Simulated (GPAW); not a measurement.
## Optical response of BaTe

Aim: the dielectric function of BaTe, and the optical constants that follow from it. The cell comes from an older database entry, whose edges can differ from later determinations, mostly by under a per cent.

Program: GPAW 26.7.0. Level of theory: DFT, LDA, plane-wave PAW (GPAW data sets), scalar-relativistic, RPA, optical limit. Results are calculated unless marked as measured.

Most raw output is cut from this account.

The database entry behind the starting cell differs from later determinations by our own check (about 2.5 % short), so it need not match the best structure at ambient conditions.

**1. The structure**

Symmetry: Fm-3m, No. 225, cubic system. Conventional cell: a = 6.820 Å, b = 6.820 Å, c = 6.820 Å, α = 90.00°, β = 90.00°, γ = 90.00°. Ba has 6 Te at 3.41 Å nearest. Nearest to Te lie 6 Ba at 3.41 Å. Farther neighbours and most contacts between anions are not listed.

Structure file:

```cif
data_structure
_symmetry_space_group_name_H-M 'P 1'
_symmetry_Int_Tables_number 1
_cell_length_a 4.8225
_cell_length_b 4.8225
_cell_length_c 4.8225
_cell_angle_alpha 60.000
_cell_angle_beta 60.000
_cell_angle_gamma 60.000
_cell_volume 79.30
loop_
_atom_site_label
_atom_site_type_symbol
_atom_site_fract_x
_atom_site_fract_y
_atom_site_fract_z
_atom_site_occupancy
Ba1 Ba 0.00000 0.00000 0.00000 1
Te2 Te 0.50000 0.50000 0.50000 1
```

**2. Ground state**

The self-consistent density comes first; it also tells whether there is a gap, which decides the occupations and the need for a Drude term.

This step: DFT, LDA, plane-wave PAW (GPAW data sets), scalar-relativistic, ground state (GPAW 26.7.0).

File gs.py:

```python
from ase import Atoms
from ase.dft.bandgap import bandgap
from gpaw import GPAW, PW, FermiDirac

atoms = Atoms(['Ba', 'Te'],
              cell=[[0.000000000000, 3.410000000000, 3.410000000000],
                    [3.410000000000, 0.000000000000, 3.410000000000],
                    [3.410000000000, 3.410000000000, 0.000000000000]],
              scaled_positions=[[0.000000000000, 0.000000000000, 0.000000000000],
                                [0.500000000000, 0.500000000000, 0.500000000000]],
              pbc=[True, True, True])
atoms.calc = GPAW(mode=PW(500), xc='LDA', kpts={'size': (6, 6, 6), 'gamma': True},
                  occupations=FermiDirac(0.05), maxiter=150, txt='gs.txt')
print('energy (eV)', atoms.get_potential_energy())
print('Fermi level (eV)', atoms.calc.get_fermi_level())
print('valence electrons', atoms.calc.get_number_of_electrons())
print('gap (eV)', bandgap(atoms.calc, output=None)[0])
print('direct gap (eV)', bandgap(atoms.calc, direct=True, output=None)[0])
atoms.calc.write('gs.gpw')
```

Started as:

```sh
$ OMP_NUM_THREADS=1 python gs.py
```

Elapsed: 4.4 s, on 1 thread of Arm Neoverse V2, shared host; peak memory 0.14 GiB.

Numbers from this step:

```
energy                 : -9.664 eV
Fermi energy           : 5.977 eV
gap on the k-mesh      : 1.900 eV
direct gap on the mesh : 2.541 eV
electrons              : 16
```

There is a gap, 1.90 eV on this mesh (points off the mesh can give less), so no carriers' term is needed.

**3. Bands for the response**

The response needs many more empty bands than the density does.

This step: DFT, LDA, plane-wave PAW (GPAW data sets), scalar-relativistic, bands at fixed density (GPAW 26.7.0).

File nscf.py:

```python
from ase.dft.bandgap import bandgap
from gpaw import GPAW, FermiDirac

calc = GPAW('gs.gpw').fixed_density(kpts={'size': (16, 16, 16), 'gamma': True}, nbands=53, convergence={'bands': 47},
                                    occupations=FermiDirac(0.001), txt='nscf.txt')
print('gap (eV)', bandgap(calc, output=None)[0])
print('direct gap (eV)', bandgap(calc, direct=True, output=None)[0])
print('top band over the Fermi level (eV)', min(calc.get_eigenvalues(kpt=k)[46] for k in range(len(calc.get_ibz_k_points()))) - calc.get_fermi_level())
calc.write('full.gpw', mode='all')
```

Started as:

```sh
$ OMP_NUM_THREADS=1 python nscf.py
```

It took 5.3 min on 1 thread; peak memory 0.46 GiB.

Read-outs, printed or worked out from the files:

- gap on the k-mesh: 1.241 eV
- direct gap on the mesh: 1.615 eV

**4. Dielectric function, RPA**

Local fields let the induced charge screen the field inside the cell, which as a rule lowers ε, most along directions where the density is uneven.

This step: DFT, LDA, plane-wave PAW (GPAW data sets), scalar-relativistic, RPA, optical limit (GPAW 26.7.0).

File df.py:

```python
from gpaw.response.df import DielectricFunction

df = DielectricFunction('full.gpw', frequencies={'type': 'nonlinear', 'domega0': 0.03, 'omega2': 8},
                        ecut=50,
                        eta=0.1,
                        nbands=47,
                        txt='df.txt')
for direction in ['x']:
    df.get_dielectric_function(xc='RPA', direction=direction, filename=f'df_{direction}.csv')
```

Started as:

```sh
$ OMP_NUM_THREADS=1 python df.py
```

It took 30 s on 1 thread; peak memory 0.33 GiB.

Read-outs, printed or worked out from the files:

* electronic dielectric constant ε∞, mean over x, y and z (by symmetry where fewer were run): 6.240
* main peak of Im epsilon, first axis: 5.376 eV
* centre of weight of the strongest loss peak in the window: 11.23 eV

Some rows of df_x.csv (energy; Re and Im without local fields; Re and Im with them):

```text
0.000000, 7.320762, 0.000000, 6.240521, 0.000000
0.460735, 7.425420, 0.047296, 6.322336, 0.036943
0.943989, 7.815983, 0.125201, 6.626751, 0.097358
1.451455, 8.938719, 0.455925, 7.496403, 0.352749
1.984998, 9.208480, 3.050329, 7.712144, 2.312586
2.546682, 8.359766, 3.899932, 7.138592, 2.887218
3.138794, 7.645416, 4.645057, 6.741907, 3.633513
3.763875, 7.083490, 6.864300, 6.269253, 5.464979
4.424758, 4.488712, 7.233093, 4.153616, 5.887283
5.124608, 2.481370, 8.411524, 2.961466, 6.872136
5.866977, 0.310422, 7.369840, 1.102152, 6.342526
6.655862, -2.028500, 5.964374, -1.041636, 5.872880
7.495775, -2.304808, 2.526207, -2.105480, 2.748242
8.391833, -1.056369, 1.245052, -1.232165, 1.443452
9.349861, 0.243083, 2.084225, 0.167364, 1.395790
10.376517, -0.182092, 1.243108, -0.182008, 1.032646
11.479449, 0.540573, 0.733628, 0.296475, 0.549766
12.667487, 0.577417, 0.948495, 0.711367, 0.733569
13.950874, 0.935031, 0.993088, 0.605432, 0.865505
```

The Im ε, E ∥ x has structure finer than the step of the table below, so its rows give means over 0.5 eV, whole bins alone (the curve runs from 0 to 15.0 eV). Peaks (eV: height): 4.29: 6.87, 5.37: 7.42.

Values under the direct gap are tails of Lorentzian lines. The Im ε, E ∥ x by photon energy; means over each step:

| photon energy (eV) | Im ε, E ∥ x |
| --- | --- |
| 0.5 | 0.0415 |
| 1.0 | 0.114 |
| 1.5 | 0.598 |
| 2.0 | 2.27 |
| 2.5 | 2.96 |
| 3.0 | 3.68 |
| 3.5 | 4.59 |
| 4.0 | 5.49 |
| 4.5 | 6.17 |
| 5.0 | 7.07 |
| 5.5 | 7.08 |
| 6.0 | 6.76 |
| 6.5 | 6.22 |
| 7.0 | 5.05 |
| 7.5 | 2.99 |
| 8.0 | 1.98 |
| 8.5 | 1.45 |
| 9.0 | 1.13 |
| 9.5 | 1.59 |
| 10.0 | 1.19 |
| 10.5 | 0.986 |
| 11.0 | 0.677 |
| 11.5 | 0.541 |
| 12.0 | 0.568 |
| 12.5 | 0.720 |
| 13.0 | 0.774 |
| 13.5 | 0.955 |
| 14.0 | 0.850 |
| 14.5 | 0.803 |

Table of Re ε, E ∥ x by photon energy:

| photon energy (eV) | Re ε, E ∥ x |
| --- | --- |
| 0.0 | 6.24 |
| 0.5 | 6.34 |
| 1.0 | 6.68 |
| 1.5 | 7.65 |
| 2.0 | 7.68 |
| 2.5 | 7.11 |
| 3.0 | 6.71 |
| 3.5 | 6.44 |
| 4.0 | 5.64 |
| 4.5 | 4.61 |
| 5.0 | 3.44 |
| 5.5 | 1.85 |
| 6.0 | 1.26 |
| 6.5 | -0.542 |
| 7.0 | -1.83 |
| 7.5 | -2.09 |
| 8.0 | -1.32 |
| 8.5 | -0.936 |
| 9.0 | -0.429 |
| 9.5 | 0.0539 |
| 10.0 | -0.375 |
| 10.5 | -0.161 |
| 11.0 | -0.115 |
| 11.5 | 0.307 |
| 12.0 | 0.614 |
| 12.5 | 0.683 |
| 13.0 | 0.818 |
| 13.5 | 0.740 |
| 14.0 | 0.612 |
| 14.5 | 0.756 |

The Im ε, E ∥ x has structure finer than the step of the table below, so its rows give means over 0.5 eV, whole bins alone (the curve runs from 0 to 15.0 eV). Peaks (eV: height): without local fields 4.29: 8.65, 4.93: 9.37, 9.48: 2.25; with local fields 4.29: 6.87, 5.37: 7.42.

Values under the direct gap are tails of Lorentzian lines. Im ε, E ∥ x against photon energy; means over each step:

| photon energy (eV) | without local fields | with local fields |
| --- | --- | --- |
| 0.5 | 0.0532 | 0.0415 |
| 1.0 | 0.147 | 0.114 |
| 1.5 | 0.774 | 0.598 |
| 2.0 | 2.99 | 2.27 |
| 2.5 | 3.98 | 2.96 |
| 3.0 | 4.77 | 3.68 |
| 3.5 | 5.74 | 4.59 |
| 4.0 | 6.95 | 5.49 |
| 4.5 | 7.82 | 6.17 |
| 5.0 | 8.87 | 7.07 |
| 5.5 | 8.44 | 7.08 |
| 6.0 | 7.70 | 6.76 |
| 6.5 | 6.43 | 6.22 |
| 7.0 | 4.81 | 5.05 |
| 7.5 | 2.68 | 2.99 |
| 8.0 | 1.79 | 1.98 |
| 8.5 | 1.28 | 1.45 |
| 9.0 | 1.28 | 1.13 |
| 9.5 | 1.99 | 1.59 |
| 10.0 | 1.26 | 1.19 |
| 10.5 | 1.13 | 0.986 |
| 11.0 | 0.713 | 0.677 |
| 11.5 | 0.751 | 0.541 |
| 12.0 | 1.02 | 0.568 |
| 12.5 | 1.01 | 0.720 |
| 13.0 | 0.900 | 0.774 |
| 13.5 | 0.938 | 0.955 |
| 14.0 | 1.02 | 0.850 |
| 14.5 | 1.12 | 0.803 |

The reflectivity at normal incidence, E ∥ x has structure finer than the step of the table below, so its rows give means over 0.5 eV, whole bins alone (the curve runs from 0 to 15.0 eV). Peaks (eV: height): 7.38: 49.3, 8.33: 43.4, 9.82: 28.4.

Reflectivity at normal incidence, E ∥ x against photon energy; means over each step:

photon energy (eV), reflectivity at normal incidence, E ∥ x (%) and a bar:
```
      0.5       18.6 ##########
      1.0       19.6 ###########
      1.5       22.1 #############
      2.0       23.4 ##############
      2.5       23.2 ##############
      3.0       23.7 ##############
      3.5       25.1 ###############
      4.0       26.3 ################
      4.5       27.4 #################
      5.0       30.1 ###################
      5.5       31.8 ####################
      6.0       33.2 #####################
      6.5       37.1 #######################
      7.0       42.2 ###########################
      7.5       46.5 ##############################
      8.0       41.6 ###########################
      8.5       38.5 ########################
      9.0       25.9 ################
      9.5       19.4 ###########
     10.0       26.0 ################
     10.5       21.7 #############
     11.0       20.2 ###########
     11.5        8.8 ####
     12.0        4.2 
     12.5        4.1 
     13.0        3.9 
     13.5        5.6 #
     14.0        5.6 #
     14.5        4.4
```

Refractive index n and extinction k against photon energy:

| photon energy (eV) | n | k |
| --- | --- | --- |
| 0.0 | 2.50 | 0 |
| 0.5 | 2.52 | 0.00806 |
| 1.0 | 2.59 | 0.0210 |
| 1.5 | 2.77 | 0.0805 |
| 2.0 | 2.80 | 0.418 |
| 2.5 | 2.72 | 0.532 |
| 3.0 | 2.68 | 0.672 |
| 3.5 | 2.67 | 0.834 |
| 4.0 | 2.58 | 1.01 |
| 4.5 | 2.43 | 1.14 |
| 5.0 | 2.40 | 1.53 |
| 5.5 | 2.12 | 1.63 |
| 6.0 | 2.02 | 1.68 |
| 6.5 | 1.68 | 1.84 |
| 7.0 | 1.34 | 1.90 |
| 7.5 | 0.825 | 1.67 |
| 8.0 | 0.691 | 1.34 |
| 8.5 | 0.598 | 1.14 |
| 9.0 | 0.597 | 0.885 |
| 9.5 | 0.937 | 0.907 |
| 10.0 | 0.641 | 0.886 |
| 10.5 | 0.654 | 0.767 |
| 11.0 | 0.529 | 0.628 |
| 11.5 | 0.683 | 0.401 |
| 12.0 | 0.845 | 0.318 |
| 12.5 | 0.916 | 0.395 |
| 13.0 | 0.980 | 0.378 |
| 13.5 | 0.986 | 0.482 |
| 14.0 | 0.909 | 0.463 |
| 14.5 | 0.962 | 0.412 |

From ε follow the optical constants at some laser and lamp lines:

| wavelength (nm) | n | k | R (%) | 1/α |
| --- | --- | --- | --- | --- |
| 1550 | 2.55 | 0.015 | 19.1 | 8.4 µm |
| 1064 | 2.63 | 0.029 | 20.1 | 2.9 µm |
| 800 | 2.80 | 0.105 | 22.5 | 608 nm |
| 450 | 2.74 | 0.627 | 23.8 | 57 nm |
| 405 | 2.68 | 0.689 | 23.5 | 47 nm |
| 248 | 2.40 | 1.528 | 30.9 | 13 nm |
| 193 | 1.69 | 1.839 | 36.4 | 8.4 nm |

Below the direct gap, k and the depth come from the tails of the Lorentzian lines, not from transitions.

Rows near the edge hang on the gap, which this functional as a rule makes too small, and phonon-assisted absorption is left out.

**5. What came out**

| Property | Result |
| --- | --- |
| electronic dielectric constant ε∞, mean over x, y and z (by symmetry where fewer were run) (RPA) | 6.24 |
| main peak of Im epsilon, first axis | 5.38 eV |
| centre of weight of the strongest loss peak in the window, first axis | 11.2 eV |

At this level (LDA, RPA) BaTe has ε∞ = 6.24 and n = 2.55 at 1550 nm, and Im ε peaks at 5.4 eV. On the mesh the gap is 1.24 eV and the least direct gap 1.62 eV, so on this mesh the band edges lie at different points. Local fields change the static value along x from 7.32 to 6.24 (-15 %). Distinct maxima of Im ε, read by a parabola through the highest points, lie at 4.30 eV (6.9), 4.95 eV (7.4), 5.38 eV (7.4) and 6.11 eV (7.0). Excitons and phonon-assisted transitions are missing; LDA gaps are as a rule too small, which pulls the onset down and ε∞ up. Spin-orbit coupling is left out although heavy atoms are present. The sum runs over mesh points, so small or evenly spaced maxima can still be ripples of the mesh.

[Machine, clock and banner lines and Python warnings are left out of the logs.]

[Logs are printed without paths, hosts, clocks, repeated set-up lines and the standing remarks that a program may print on its own settings, such as how far it seeks lower states.]

[Hosts, paths, dates, database ids (printed as entryN), source tags and the programs' standing remarks are cut or masked in the printed files.]
